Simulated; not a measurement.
# NaCl: convergence and level of theory in optics

How far do the settings move the optical read-outs of NaCl? The cell comes from an older database entry, whose edges can differ from later determinations, mostly by under a per cent.

Method: DFT, PBE, plane-wave PAW, default files, scalar-relativistic, independent-particle optical response without local fields.

Report form: the programs' logs are mostly left out.

The database entry behind the starting cell differs from later determinations by our own check (an axis about 0.4 % short against later determinations), so it need not match the best structure at ambient conditions.

In doubt: masses and optical values from hybrid runs of this build are listed as unsure, which bears on optical spectra.

## Step 1: Set-up

Symmetry: Fm-3m, No. 225, cubic system. The conventional cell has a = 5.620 Å, b = 5.620 Å, c = 5.620 Å, α = 90.00°, β = 90.00°, γ = 90.00°. Nearest to Cl lie 6 Na at 2.81 Å. Nearest to Na lie 6 Cl at 2.81 Å. Farther neighbours and most contacts between anions are not listed.

## Step 2: Spectrum

With the density converged, the vertical transitions are summed over the zone.

The input, input.yaml:

```yaml
crystal:
  lattice:
    - [0.0, 2.81, 2.81]
    - [2.81, 0.0, 2.81]
    - [2.81, 2.81, 0.0]
  atoms:
    - { symbol: Cl, position: [0.5, 0.5, 0.5] }
    - { symbol: Na, position: [0.0, 0.0, 0.0] }
kpoints:
  mp_grid: { grid: [7, 7, 7] }
scf:
  occupations: { method: fixed }
hamiltonian:
  xc: pbe
  pseudopotentials: { kind: paw }
output:
  optics:
    e_range: [0, 20]
    de: 0.05
    sigma: 0.15
    nscf_kmesh: { grid: [8, 8, 8] }
    bands: { spectra_wanted_up_to: 20 }
```

Started as:

```sh
dft run input.yaml --threads 4 --pin off --max-ram 8192MiB --backend cpu --events-out ev --progress --plain --runs-dir out
```

Elapsed: 2.9 s, on 4 threads of Arm Neoverse V2, shared host; peak memory 0.51 GiB; 9.9 s of CPU time.

Numbers from this step:

```
electronic dielectric constant ε∞, mean over x, y and z (by symmetry where fewer were run) : 2.759
absorption onset, first axis (α over 10⁴ cm⁻¹, or the direct gap if that lies higher)      : 5.149 eV
main peak of Im epsilon, first axis                                                        : 10.81 eV
least direct gap on the mesh                                                               : 5.149 eV
bands summed                                                                               : 28
spectra valid up to                                                                        : 29.44 eV
program's estimate of the k-sum error in Im epsilon                                        : 0.06 %
electrons in the f-sum                                                                     : 8.184
```

The Im ε, any direction has structure finer than the step of the table below, so its rows give means over 1 eV, whole bins alone (the curve runs from 0 to 20 eV). Peaks (eV: height): 8.8: 4.80, 10.8: 4.83.

Table of Im ε, any direction by photon energy; means over each step:

photon energy (eV), Im ε, any direction and a bar:
```
        4       0.00 
        5       0.12 #
        6       0.71 #####
        7       1.34 #########
        8       3.24 ######################
        9       4.19 ############################
       10       3.81 ##########################
       11       4.41 ##############################
       12       2.71 ##################
       13       1.71 ############
       14       0.97 #######
       15       0.85 ######
       16       0.76 #####
       17       0.67 #####
       18       0.69 #####
       19       0.45 ###
```

## Step 3: Base functional on a coarse mesh, 7×7×7

A hybrid is affordable only on a coarse mesh and without interpolation, so the base functional is run as a yardstick in that way too.

input.yaml, the sections that differ from step 2:

```yaml
kpoints:
  mp_grid: { grid: [5, 5, 5] }
scf:
  occupations: { method: fixed }
  n_extra_bands: 12
output:
  optics:
    e_range: [0, 12]
    de: 0.05
    sigma: 0.2
    nscf_kmesh: { grid: [7, 7, 7] }
    kdotp_interpolation: "off"
    bands: scf
# crystal, hamiltonian: as in step 2
```

Run time: 0.94 s. Hardware: 4 threads; peak memory 0.26 GiB.

This step gave:

| Item | Value |
| --- | --- |
| electronic dielectric constant ε∞, mean over x, y and z (by symmetry where fewer were run) | 2.714 |
| bands summed | 20 |
| spectra valid up to | 20.53 eV |
| electrons in the f-sum | 7.283 |

The sum runs over mesh points 0.28 Å⁻¹ apart with no interpolation, so peaks are partly noise of the mesh and static values carry its error.

The runs together. Im ε against photon energy; read off at these points:

```tsv
photon energy (eV)	base run	base functional on a coarse mesh, 7×7×7
4.0	0	0
5.0	0.0130	0.145
6.0	0.713	1.03
7.0	1.22	1.77
8.0	2.88	4.20
8.8	4.80	4.00
9.0	4.40	4.76
9.4	3.53	4.80
10.0	3.80	3.16
10.8	4.83	4.9
11.0	4.48	3.90
12.0	2.57	3.38
13.0	1.72	-
14.0	0.899	-
15.0	0.937	-
16.0	0.769	-
17.0	0.662	-
18.0	0.709	-
19.0	0.417	-
20.0	0.360	-
```

ε∞ goes from 2.76 to 2.71 and the least direct gap stays at 5.15 eV, in 32 % of the base run's time. The lines are 0.2 eV wide here and 0.15 eV there, which moves peaks by itself. This run lacks the estimate for the higher bands; the summed bands alone gave 2.73 in the other.

## Step 4: Hybrid HSE06

With a share of exact exchange the empty bands move up; the electron-hole attraction is still left out at this level.

This step: DFT, HSE06, plane-wave PAW, default files, scalar-relativistic, independent-particle optical response without local fields.

input.yaml: that of step 3 with these lines changed.

```diff
@@ -14,3 +14,3 @@
 hamiltonian:
-  xc: pbe
+  xc: hse06
   pseudopotentials: { kind: paw }
@@ -22,3 +22,2 @@
     nscf_kmesh: { grid: [7, 7, 7] }
-    kdotp_interpolation: "off"
     bands: scf
```

It took 2 min on 4 threads; peak memory 0.72 GiB; 7.8 min of CPU time.

This step gave:

| Quantity | Value |
| --- | --- |
| electronic dielectric constant ε∞, mean over x, y and z (by symmetry where fewer were run) | 2.415 |
| least direct gap on the mesh | 6.526 eV |
| spectra valid up to | 17.10 eV |
| electrons in the f-sum | 8.127 |

The sum runs over mesh points 0.28 Å⁻¹ apart with no interpolation, so peaks are partly noise of the mesh and static values carry its error.

The Im ε has structure finer than the step of the table below, so its rows give means over 0.25 eV, whole bins alone (the curve runs from 0 to 12 eV). Peaks (eV: height): yardstick 5.850: 1.15, 7.200: 2.39, 8.100: 4.71, 9.350: 4.96, 10.750: 5.02, 11.300: 4.79, 11.900: 3.63; hybrid HSE06 7.250: 0.954, 8.650: 2.14, 9.500: 4.03, 10.800: 4.53.

The runs together. The Im ε by photon energy; means over each step:

```tsv
photon energy (eV)	yardstick	hybrid HSE06
4.50	5.4e-5	0
4.75	0.0105	0
5.00	0.145	0
5.25	0.182	0
5.50	0.131	0
5.75	0.840	0
6.00	1.03	8.0e-4
6.25	0.651	0.0415
6.50	0.490	0.171
6.75	1.01	0.0776
7.00	1.78	0.299
7.25	2.16	0.879
7.50	1.43	0.767
7.75	2.10	0.420
8.00	4.06	0.547
8.25	4.39	1.05
8.50	3.47	1.73
8.75	3.63	1.89
9.00	4.65	1.21
9.25	4.70	2.30
9.50	3.97	3.83
9.75	3.34	3.48
10.00	3.28	3.40
10.25	3.93	3.53
10.50	4.29	4.25
10.75	4.83	4.41
11.00	4.08	3.62
11.25	4.59	2.58
11.50	3.61	2.72
11.75	3.25	3.31
```

Against “base functional on a coarse mesh, 7×7×7”: ε∞ goes from 2.71 to 2.42 and the least direct gap goes from 5.15 to 6.53 eV, at 129 times that run's time.

## Step 5: Functional LDA

The cell stays as it is, so only the potential changes with the functional.

This step: DFT, LDA, plane-wave PAW, default files, scalar-relativistic, independent-particle optical response without local fields.

The input, input.yaml:

```yaml
crystal:
  lattice:
    - [0.0, 2.81, 2.81]
    - [2.81, 0.0, 2.81]
    - [2.81, 2.81, 0.0]
  atoms:
    - { symbol: Cl, position: [0.5, 0.5, 0.5] }
    - { symbol: Na, position: [0.0, 0.0, 0.0] }
kpoints:
  mp_grid: { grid: [7, 7, 7] }
scf:
  occupations: { method: fixed }
hamiltonian:
  xc: lda
  pseudopotentials: { kind: paw }
output:
  optics:
    e_range: [0, 20]
    de: 0.05
    sigma: 0.15
    nscf_kmesh: { grid: [8, 8, 8] }
    bands: { spectra_wanted_up_to: 20 }
```

Wall time 2.9 s (4 threads); peak memory 0.51 GiB; 10 s of CPU time.

Numbers from this step:

- electronic dielectric constant ε∞, mean over x, y and z (by symmetry where fewer were run): 2.891
- absorption onset, first axis (α over 10⁴ cm⁻¹, or the direct gap if that lies higher): 4.732 eV
- main peak of Im epsilon, first axis: 8.476 eV
- least direct gap on the mesh: 4.732 eV
- bands summed: 29
- spectra valid up to: 30.46 eV
- electrons in the f-sum: 8.270

The Im ε has structure finer than the step of the table below, so its rows give means over 1 eV, whole bins alone (the curve runs from 0 to 20 eV). Peaks (eV: height): base run 8.8: 4.80, 10.8: 4.83; functional LDA 8.5: 4.92, 10.6: 4.83.

The runs together. Im ε against photon energy; means over each step:

```tsv
photon energy (eV)	base run	functional LDA
4	0	9.0e-5
5	0.117	0.387
6	0.707	0.946
7	1.34	2.12
8	3.24	4.01
9	4.19	3.88
10	3.81	4.25
11	4.41	4.06
12	2.71	2.30
13	1.71	1.50
14	0.970	0.857
15	0.851	0.766
16	0.764	0.702
17	0.667	0.619
18	0.687	0.692
19	0.445	0.442
```

ε∞ goes from 2.76 to 2.89, the least direct gap goes from 5.15 to 4.73 eV, the onset goes from 5.15 to 4.73 eV and the main peak, at 10.8 eV before, now lies at 8.48 eV (another peak of like height takes the lead), at about the same cost.

## Step 6: Functional r2SCAN

r2SCAN is a meta-GGA; through the kinetic-energy density it tends to open gaps somewhat over a GGA.

This step: DFT, r2SCAN, plane-wave PAW, default files, scalar-relativistic, independent-particle optical response without local fields.

input.yaml: that of step 5 with these lines changed.

```diff
@@ -13,3 +13,3 @@
 hamiltonian:
-  xc: lda
+  xc: r2scan
   pseudopotentials: { kind: paw }
```

Elapsed: 4.8 s, on 4 threads; peak memory 0.61 GiB.

Numbers from this step:

| Property | Result |
| --- | --- |
| electronic dielectric constant ε∞, mean over x, y and z (by symmetry where fewer were run) | 2.584 |
| absorption onset, first axis (α over 10⁴ cm⁻¹, or the direct gap if that lies higher) | 5.942 eV |
| main peak of Im epsilon, first axis | 9.421 eV |
| least direct gap on the mesh | 5.942 eV |
| bands summed | 28 |
| spectra valid up to | 30.92 eV |
| electrons in the f-sum | 8.539 |

The runs together. The Im ε by photon energy; read off at these points:

```tsv
photon energy (eV)	base run	functional r2SCAN
4.50	0	0
5.00	0.0130	0
5.50	0.469	0
6.00	0.713	0.154
6.50	0.920	0.509
7.00	1.22	0.708
7.50	2.36	0.936
8.00	2.88	1.48
8.50	4.34	2.68
8.80	4.80	2.61
9.00	4.40	3.05
9.40	3.53	5.39
9.50	3.43	5.29
10.00	3.80	3.24
10.50	4.36	2.95
10.80	4.83	3.39
11.00	4.48	3.44
11.50	3.89	5.10
12.00	2.57	4.14
12.50	2.06	2.87
13.00	1.72	2.16
13.50	1.43	1.80
14.00	0.899	1.73
14.50	0.860	1.20
15.00	0.937	0.865
15.50	0.737	0.871
16.00	0.769	0.957
16.50	0.711	0.770
17.00	0.662	0.813
17.50	0.682	0.657
18.00	0.709	0.661
18.50	0.675	0.680
19.00	0.417	0.649
19.50	0.353	0.598
20.00	0.360	0.376
```

ε∞ goes from 2.76 to 2.58, the least direct gap goes from 5.15 to 5.94 eV, the onset goes from 5.15 to 5.94 eV and the main peak goes from 10.8 to 9.42 eV, at 1.6 times the base run's time.

## Step 7: Static response with local fields, r2SCAN

A static field by perturbation theory: the induced potential is included, and the Born charges come with it.

This step: DFT, r2SCAN, plane-wave PAW, default files, scalar-relativistic, static field response by perturbation theory with local fields.

input.yaml, the sections that differ from step 6:

```yaml
dielectric: {}
# crystal, kpoints, scf, hamiltonian: as in step 6
# output: removed
```

Run time: 3 s. Hardware: 4 threads; peak memory 0.65 GiB; 11 s of CPU time.

This step gave:

```
electronic dielectric constant ε∞, mean over x, y and z (by symmetry where fewer were run) : 2.408
```

ε∞ with local fields:

```
2.41 0.00 0.00
0.00 2.41 0.00
0.00 0.00 2.41
```

Diagonal elements. Born, by row:

```tsv
atom	Z*xx (e)	Z*yy (e)	Z*zz (e)
Cl1	-1.08	-1.08	-1.08
Na2	1.08	1.08	1.08
```

The ε∞ with local fields is isotropic, 2.41.

## Step 8: Cost and result

Missteps, static runs and runs along another axis are left out of this table.

Times are for 4 threads of Arm Neoverse V2, shared host. Results by setting:

```tsv
no.	run	electronic dielectric constant ε∞, mean over x, y and z (by symmetry where fewer were run)	least direct gap on the mesh (eV)	time	memory (GiB)
1	spectrum	2.759	5.149	2.9 s	0.51
2	base functional on a coarse mesh, 7×7×7 (k not converged)	2.714	5.149	0.94 s	0.26
3	hybrid HSE06 (k not converged)	2.415	6.526	2 min	0.72
4	functional LDA	2.891	4.732	2.9 s	0.51
5	functional r2SCAN	2.584	5.942	4.8 s	0.61
```

## Step 9: What came out

| Quantity | Value |
| --- | --- |
| electronic dielectric constant ε∞, mean over x, y and z (by symmetry where fewer were run) (independent particles) | 2.76 |
| absorption onset, first axis (α over 10⁴ cm⁻¹, or the direct gap if that lies higher) | 5.15 eV |
| main peak of Im epsilon, first axis | 10.8 eV |
| electronic dielectric constant ε∞, mean over x, y and z (by symmetry where fewer were run) (static response with local fields, r2SCAN) | 2.41 |

What this shows: ε∞ moves most in “hybrid HSE06, against base functional on a coarse mesh, 7×7×7” (-11 %), “functional r2SCAN” (-6 %) and “functional LDA” (+5 %). Absorption passes 10⁴ cm⁻¹ from the direct gap on, 5.15 eV, in the ultraviolet, so the visible is passed. Across the runs of step 8 the electronic dielectric constant ε∞, mean over x, y and z (by symmetry where fewer were run) runs from 2.42 (hybrid HSE06 (k not converged)) to 2.89 (functional LDA), while the wall time spans a factor of 129. In the base spectrum excitons and phonon-assisted transitions are missing, and so are local fields; PBE gaps are as a rule too small, which pulls the onset down and ε∞ up. In the base run ε includes the program's bounded estimate of what the bands above those summed add.

[Logs are printed without paths, hosts, clocks, repeated set-up lines and the standing remarks that a program may print on its own settings, such as how far it seeks lower states.]

[Hosts, paths, dates, database ids (printed as entryN), source tags and the programs' standing remarks are cut or masked in the printed files.]
